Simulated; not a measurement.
# Charge state −1 of H_S in ZnS (F-43m), part 2 of 2

How does the lattice of ZnS (F-43m) respond to H_S at charge −1, and which states lie at the filling edge? The model is a cell of 54 host atoms with 1 S taken out and 1 H put in.

Plane-wave PAW DFT, r2SCAN; relaxation and single points of a defect supercell at fixed charge in a uniform background.

So far: Set-up; Relaxation, r2SCAN.

## 3. Single point on the relaxed structure

Level of this step: plane-wave PAW DFT, r2SCAN; single point of a charged defect supercell on the structure relaxed with r2SCAN; PAW set soft_1.

Defect states can disperse in a cell of this size, so the energy is taken again at a 2×2×2 shifted mesh, on the relaxed structure. This run also reports how far each state near the gap is spread.

The sampling is now a 2×2×2 shifted mesh.

Contents of qm1.point/input.yaml:

```yaml
crystal:
  checkpoint: "../qm1.relax.run"
  host: checkpoint
total_charge: -1
basis:
  ecutwfc: 500
  xc_grid: 2
hamiltonian:
  xc: r2scan
  pseudopotentials: { kind: paw, paw: { folder: soft_1 } }
kpoints:
  mp_grid: { grid: [2, 2, 2], shift: [0.5, 0.5, 0.5] }
scf:
  occupations: { method: fermi_dirac, width: 0.01 }
  max_iter: 80
output:
  forces: true
  eigenvalues: true
  charged_corrections:
    epsilon: 6.09
    static_epsilon: 9.21
    defect_position: [0.25, 0.583333, 0.583333]
  eigenstates: { localisation: true }
  populations: true
  band_densities: [{ bands: [v1, v1] }, { bands: [c1, c1] }]
  write_density: true
  write_potential: true
  volumetric_format: npy
  elf: true
checkpoint:
  read: "../qm1.relax.run"
  write: "../qm1.point.run"
  compress: false
  write_wavefunctions: false
  write_every: 100000
```

Command:

```sh
dft run input.yaml --threads 4 --pin off --max-ram 15073MiB --backend cpu --events-out ev --progress --plain --runs-dir out
```

Numbers of over 12 decimals in the logs are rounded to 6 here.

Log:

```text
[...]
crystal.checkpoint: the structure is that of <dir>, a `relax` run, at its step 21: its result, under r2scan at a charge of -1 e; 54 atoms read, 0 with a starting moment; crystal.structure_sha256 for this input is
[...]
Crystal: 54 atoms, lattice volume = 1057.178 Å³
Basis set: ecut = 500 eV, 26813 PW (Γ), exchange–correlation on 180×180×180 points (8 copies of the dense FFT grid, shifted against one another)
Bands: 295, of which v1, the nominal top of the filled ones, is band 241 counted from 1 (240 counted from 0)
Symmetry: 1 space group operations
[...]
k-points: 4 of 8 (time reversal used)
[...]
Stability of the state it starts from, as read at its close in the unpolarized treatment: not read negative (Ritz values of 1 − χ₀K, real part plus size of imaginary part, from 1.1 to 1.6, by its mixing steps under no symmetry)
[...]
SCF iter   9: F=-113401.905775 eV  HF=-113401.905775 eV  |F-HF|=2.92e-9  |Δ(HF+E_count)|=   5.96e-8  Δρ=9.79e-7  dr2=1.38e-8  dr2_τ=2.14e-10  ethr=2.07e-11  ⟨swp⟩=10.5  Hψ=8997  notcnv=0
SCF 1 converged in 9 iterations: F = -113401.905775 eV  dr2 = 1.38e-8
[...]
SCF converged after 9 iterations
Free energy (F): -113401.905775 eV
[...]
Internal energy: -113401.905775 eV  (E = F + TS)
E sigma→0 (E₀):  -113401.905775 eV
Fermi energy:    7.452448 eV
[...]
--- Forces (eV/Å), atoms counted from 1 ---
  atom   1  Zn     0.02802843     0.02810738     0.02447233
  atom   2  S     -0.02740340    -0.03157650    -0.01310141
  [... 1 atom left out ...]
  atom   4  S      0.00476193    -0.06179838    -0.00047503
  [... 5 atoms left out ...]
  atom  10  H     -0.17642790    -0.07236334    -0.17050332
  [... 5 atoms left out ...]
  atom  16  S     -0.00872477    -0.01453641     0.00765538
  atom  17  Zn    -0.02788159     0.00159282     0.16844562
  [... 4 atoms left out ...]
  atom  22  S      0.01103577     0.01405339    -0.02542095
  [... 3 atoms left out ...]
  atom  26  S     -0.01614768    -0.00914572     0.01697596
  [... 2 atoms left out ...]
  atom  29  Zn     0.04432458     0.08360547     0.03504282
  [... 3 atoms left out ...]
  atom  33  Zn     0.16811987    -0.00469510    -0.02738214
  [... 1 atom left out ...]
  atom  35  Zn     0.05201480    -0.00479797     0.05841279
  [... 12 atoms left out ...]
  atom  48  S      0.01834495     0.00121335    -0.02428071
  [... 6 atoms left out ...]
  max |Σ_I F_I| component: 8.25e-4 eV/Å
--- Charged-cell corrections in eV (Makov–Payne, q = -1.000 e, ε = 6.090 of the electrons, 9.210 with the ions) ---
[...]
E_corr1          = +0.335193  (monopole, q²α_M/2εL)
  F Makov-Payne    = n/a  (the rows are of the electrons' constant alone; dft place-levels tells what screens the charge)
[...]
--- Band table (eV) ---
[...]
[... further k-points left out ...]
--- Löwdin populations: 54 sites ---
  site symbol       q [e]
     0     Zn     10.6797
     1      S      7.1430
  [... 1 atom left out ...]
     3      S      7.1208
  [... 5 atoms left out ...]
     9      H      1.6044
  [... 5 atoms left out ...]
    15      S      7.1252
    16     Zn     11.1268
  [... 4 atoms left out ...]
    21      S      7.1466
  [... 3 atoms left out ...]
    25      S      7.1409
  [... 2 atoms left out ...]
    28     Zn     10.6953
  [... 3 atoms left out ...]
    32     Zn     11.1270
  [... 1 atom left out ...]
    34     Zn     10.6797
  [... 12 atoms left out ...]
    47      S      7.1408
  [... 6 atoms left out ...]
  spilling = 0.010958 (of n_electrons = 482.000000)
--- Band densities, each state counted as filled ---
  window                                       electrons  max residual (eV)  cut levels
  bands: [v1, v1]                               2.000000             1.5e-9           0
  bands: [c1, c1]                               2.000000             2.8e-4           0
```

Wall time 3.3 min (4 threads of Arm Neoverse V2, shared host); peak memory 7.1 GiB; 13 min of CPU time.

The column dr2 measures how far the density is from self-consistency, as an energy; F and HF (Harris–Foulkes) agree once it is small.

Under r2SCAN at a 2×2×2 shifted mesh the largest force component on this structure is 0.18 eV/Å, so it isn't at rest in these settings.

From eigenstates.tsv, first k-point; energies on the run's zero. The participation number counts the atoms that a state is spread over, of 54; bands count from 0.

| spin | band | energy (eV) | occupation | participation | largest share on | share |
| --- | --- | --- | --- | --- | --- | --- |
| both | 235 | 4.845 | 2.00 | 40.3 | S48 | 0.05 |
| both | 236 | 4.902 | 2.00 | 34.1 | S14 | 0.07 |
| both | 237 | 4.912 | 2.00 | 35.4 | S48 | 0.06 |
| both | 238 | 5.256 | 2.00 | 37.6 | S50 | 0.04 |
| both | 239 | 5.256 | 2.00 | 38.0 | S50 | 0.04 |
| both | 240 | 6.410 | 2.00 | 9.4 | Zn17 | 0.20 |
| both | 241 | 8.572 | 0.00 | 40.0 | Zn35 | 0.06 |
| both | 242 | 8.883 | 0.00 | 24.2 | Zn29 | 0.13 |
| both | 243 | 9.273 | 0.00 | 40.2 | Zn49 | 0.06 |
| both | 244 | 9.328 | 0.00 | 43.4 | Zn33 | 0.05 |
| both | 245 | 9.427 | 0.00 | 13.0 | Zn17 | 0.18 |

Under r2SCAN at the first k-point of a 2×2×2 shifted mesh, the highest filled state is spread over 9 of 54 atoms, and the lowest empty one, 2.16 eV above it, is spread over 40 of 54 atoms.

Löwdin populations of the atoms near the centre, and their excess over far atoms of the same element, which can also hold differences between inequivalent host sites (the log counts sites from 0):

| atom | distance from the centre (Å) | electrons | excess |
| --- | --- | --- | --- |
| H10 | 1.35 | 1.604 | - |
| Zn33 | 1.89 | 11.127 | 0.446 |
| Zn17 | 1.89 | 11.127 | 0.445 |
| Zn29 | 2.14 | 10.695 | 0.014 |
| Zn35 | 2.34 | 10.680 | -0.002 |
| S26 | 3.63 | 7.141 | -0.004 |
| S48 | 3.64 | 7.141 | -0.004 |
| S16 | 3.66 | 7.125 | -0.019 |

Smooth density of the highest filled band in the bc plane at fractional x = 0.250, through the centre, with atoms of S and Zn within 0.45 Å of it.

Ten steps, logarithmic in the rise over the least value, from '_' (0.00 Å⁻³) to '@' (0.11 Å⁻³), each cell a mean:
```
______..::--====::______________..--++++==::..________......____
________..--==--..::::..______..------====--..__________________
__________..::::--====::..____..--++**++==::..____________..____
______________::--====--..........--==++++--..____________......
..______________..::--::....::::::::::----::..______________....
____________________......::--======----::....__________________
____________....______....::::==++++====----..__________________
__........__..----::____......::--====--::::::..__..::::..______
__....::::::..--++==::____..::::--::::::............----::......
......::::--==----====::__::--++++****++++==::..__..::--::..::::
....__....::====--..--::__..--++####%%%%####++==::..__....__::::
....______..::--::..__..__..--++##%%@@@@@@@@%%**==::________....
______________......________..--**##@@@@@@@@@@%%**==..__________
______________________________..--**%%%%%%@@%%%%##==::__________
______________________________....::==**##@@%%##**==......______
____________......____________::==++++--==++======..--++++--..__
__________......::::__________..==**%%##**--......::**####++::__
--::..____..::....::::____..::----==**%%%%**--....--**%%##==::--
**==::..__..::::__..::..____::--++####++++**==--::::==++++::**##
##++==::..____..____________..::==**%%##++::::::......::::::**##
**++==::..____________________..--==******==::____________..==**
======::..______________________..::--==++==--..__________..::==
::----::......________________..::::::------::::..__________..::
....::..::----::..____________..--======::::....________..______
```
Columns run along b (11.4 Å), rows up along c (11.4 Å). Atoms in or near the plane, at fractional coordinates: S at (0.25, 0.26), S at (0.26, 0.59), S at (0.25, 0.92), S at (0.58, 0.25), S at (0.58, 0.93), S at (0.92, 0.25), S at (0.90, 0.59), S at (0.92, 0.91), Zn at (0.66, 0.39).

Smooth density of the lowest empty band in the bc plane at fractional x = 0.250, through the centre, with atoms of S and Zn within 0.45 Å of it.

Values in Å⁻³, 13 rows by 16 columns, each cell a mean:
```
0.001 0.002 0.002 0.005 0.003 0.001 0.001 0.001 0.004 0.005 0.002 0.001 0.001 0.001 0.002 0.001
0.001 0.000 0.001 0.010 0.012 0.003 0.000 0.000 0.003 0.009 0.010 0.001 0.000 0.001 0.005 0.005
0.001 0.001 0.000 0.001 0.002 0.005 0.007 0.002 0.002 0.005 0.004 0.001 0.000 0.000 0.001 0.001
0.008 0.005 0.001 0.003 0.003 0.022 0.037 0.022 0.004 0.018 0.027 0.013 0.002 0.002 0.001 0.006
0.015 0.017 0.007 0.017 0.017 0.013 0.047 0.051 0.013 0.008 0.029 0.029 0.007 0.012 0.014 0.007
0.009 0.014 0.013 0.013 0.012 0.009 0.015 0.031 0.019 0.003 0.010 0.018 0.010 0.007 0.009 0.010
0.002 0.005 0.006 0.005 0.003 0.003 0.002 0.008 0.012 0.008 0.008 0.012 0.008 0.003 0.003 0.002
0.001 0.002 0.001 0.002 0.002 0.001 0.001 0.002 0.004 0.006 0.013 0.011 0.008 0.003 0.001 0.001
0.001 0.001 0.001 0.002 0.001 0.001 0.001 0.001 0.001 0.002 0.002 0.005 0.005 0.002 0.002 0.001
0.000 0.000 0.001 0.004 0.003 0.001 0.000 0.001 0.004 0.004 0.003 0.001 0.001 0.004 0.006 0.002
0.002 0.001 0.001 0.001 0.002 0.001 0.000 0.001 0.002 0.005 0.004 0.001 0.000 0.001 0.005 0.004
0.005 0.005 0.003 0.002 0.001 0.002 0.001 0.001 0.002 0.003 0.002 0.001 0.001 0.001 0.001 0.002
0.004 0.006 0.006 0.005 0.002 0.001 0.002 0.001 0.004 0.005 0.003 0.002 0.001 0.001 0.001 0.002
```
Columns run along b (11.4 Å), rows up along c (11.4 Å). Atoms in or near the plane, at fractional coordinates: S at (0.25, 0.26), S at (0.26, 0.59), S at (0.25, 0.92), S at (0.58, 0.25), S at (0.58, 0.93), S at (0.92, 0.25), S at (0.90, 0.59), S at (0.92, 0.91), Zn at (0.66, 0.39).

Electrostatic potential energy in the bc plane at fractional x = 0.250, through the centre, with atoms of S and Zn within 0.45 Å of it. With pseudopotentials it is smooth inside the atoms' cores, unlike the true potential.

Values in eV, 13 rows by 16 columns, each cell a mean:
```
  2   3   0 -30 -22   1   2   5 -24 -29  -6   2   5  -9 -30 -13
  2   9   8 -12 -29  -8   9   9  -1 -24 -17   7   9   4 -22 -30
  5  10  10  10   5   4   8  10  10   6   4   8  10  10   7   2
-11   3   9   8   7  -2  -5   7  10   7  -2   2   8   8   8   1
 -6  -2   3 -22 -16   2  -2   5   9  10   6   4   6 -16 -21  -1
  6   8   7 -18 -32 -13   8   9  10  10  10  10   9  -8 -30 -24
  7  10  10   8  -2   0   9  10  10   4  -2   8  10   9   1  -3
 -3   7  10   9   5  -6   3   9   9  -6 -36 -23   6  10   8   0
-13  -1   2 -11  -1  -8 -10   5  -4  -3 -14 -25   0   0  -5   0
  4   7   1 -30 -29  -1   6   6 -22 -30 -11   7   8  -8 -32 -22
  3  10  10  -1 -17  -2   9  10   4 -18 -14   8  10   8 -10 -20
  3   9  10   9   5   1   7  10  10   7   2   5  10  10   9   4
-15   0   6   3   4 -13  -8   6   1   3  -4 -12   4   6   5   1
```
Columns run along b (11.4 Å; values clipped at the 3rd and 97th percentile), rows up along c (11.4 Å). Atoms in or near the plane, at fractional coordinates: S at (0.25, 0.26), S at (0.26, 0.59), S at (0.25, 0.92), S at (0.58, 0.25), S at (0.58, 0.93), S at (0.92, 0.25), S at (0.90, 0.59), S at (0.92, 0.91), Zn at (0.66, 0.39).

## 4. Results

| Property | Result |
| --- | --- |
| charge | −1 |
| total moment | none, the run has no spin polarisation |
| energy gained in the first finished relaxation of this state as set up | 2.80 eV, from the randomly displaced start |
| largest displacement from the ideal sites | 1.36 Å |
| neighbours of H10 | Zn 1.66, Zn 1.72, S 3.03, S 3.04, Zn 3.04, Zn 3.04, S 3.09, S 3.09 Å |
| correction by place-levels, image charge and alignment (r2SCAN) | 0.37 eV |
| move of H10 off its site | 1.36 Å |
| highest filled state at the first k-point | spread over 9 of 54 atoms |
| lowest empty state at the first k-point | 2.16 eV above it, spread over 40 of 54 atoms |

What this shows: At charge −1 the cell relaxes by 2.80 eV from its start (a figure that depends in part on that start) in its first finished relaxation; after the last one (r2SCAN) atoms stand up to 1.36 Å from the ideal sites; at the first k-point the highest filled state is spread over 9 of 54 atoms and the lowest empty one lies 2.16 eV above it. place-levels (r2SCAN) holds charge −1 at 0 μB, and puts (0/−1) at 1.69 eV (no change of the lowest state) above the valence top, with a gap of 2.70 eV. The energy fell by 2.799 eV from the randomly displaced start; against the sites as typed, H10 ends farthest off, by 1.36 Å, once the mean shift is taken out. H10 ends 1.35 Å from where it was put, so the defect's name tells the start alone. Against a neutral run at the same places, place-levels reads the difference in charge as narrow (1.01 Å where it is widest against the cell, wide from 1.62 Å); the carrier so read can be that of either run. What this leaves open: r2SCAN makes the gap too small and tends to spread out bound carriers; force components of up to 0.18 eV/Å remain in a run at the final settings.

[Logs are printed without paths, hosts, clocks, repeated set-up lines and the standing remarks that a program may print on its own settings, such as how far it seeks lower states.]

[Hosts, paths, dates, database ids (printed as entryN), source tags and the programs' standing remarks are cut or masked in the printed files.]

[A defect's name tells the site on which it was built; relaxed atoms can leave that site.]

[For some hosts the program warned that the k-mesh of the response run may be too coarse for force constants and the static dielectric constant; such warnings are not shown here.]
